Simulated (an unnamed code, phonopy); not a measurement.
## NaI: pressure against volume, fitted and tested on a withheld row

System: NaI, 1 Na and 1 I in the cell, space group Fm-3m. From the study “Grüneisen parameters and expansion of NaI (Fm-3m)”.

Method: DFT LDA, scalar-relativistic, plane waves, PAW (unnamed code). Settings shared by all rows: cutoff 420 eV.

The table, with one value held back:

```
volume (Å³/atom)  pressure (GPa)
          29.741           0.681
          30.201           0.326
           30.66           0.000
           31.12          -0.298
           31.58          -0.572
          32.194               ?
```

**Question.** Fit the rows given and predict the pressure at volume = 32.194 Å³/atom.

**Law.** The bulk modulus is B = −dP/d ln V, and it changes with volume, so the pressure is fitted as a parabola in u = ln(V/31.12). In symbols, P = c0 + c1 u + c2 u², with pressure in GPa.

**Fit.** Least squares on 5 rows gives c0 = -0.2987, c1 = -19.3416 and c2 = 50.1092.

```
volume (Å³/atom)          u  computed      fit  computed − fit
          29.741  -0.045324     0.681   0.6809          0.0001
          30.201  -0.029976     0.326   0.3261         -0.0001
           30.66  -0.014892     0.000   0.0004         -0.0004
           31.12          0    -0.298  -0.2987          0.0007
           31.58   0.014673    -0.572  -0.5717         -0.0003
```

At V = 31.12, where u = 0, the slope gives B = −dP/d ln V = 19.3 GPa. The fit crosses zero pressure at u = -0.0149, V = 30.66 Å³/atom.

**Prediction.** At volume = 32.194 Å³/atom, u = 0.033929, so the law predicts -0.8973 GPa. The computed value is -0.901 GPa, 0.0037 below the prediction (0.4 % of it). The row lies beyond the fitted rows, so this is an extrapolation. The miss is 9.4 times the rms residual of the fit, 0.0004.

Wall times in the study that this comes from, which may hold more runs than are used here (unnamed code, LDA, NaI, 2 atoms, cutoff 420 eV), all on 4 threads of Arm Neoverse V2, shared host:

| run | k-mesh | q-mesh | runs | wall time |
| --- | --- | --- | --- | --- |
| SCF | 6×6×6 | – | 1 | 0.38 s |
| cell relaxation | 6×6×6 | – | 2 | 0.77 to 1.7 s each |
| cell relaxation | 8×8×8 | – | 1 | 1.9 s |
| DFPT phonons | 8×8×8 | 4×4×4 | 6 | 88 s to 1.7 min each |
| SCF | 8×8×8 | – | 5 | 0.47 to 0.65 s each |

[Logs are printed without paths, hosts, clocks, repeated set-up lines and the standing remarks that a program may print on its own settings, such as how far it seeks lower states.]

[Hosts, paths, dates, database ids (printed as entryN), source tags and the programs' standing remarks are cut or masked in the printed files.]

[A step with changed settings may run another functional than the one named; its input shows which.]
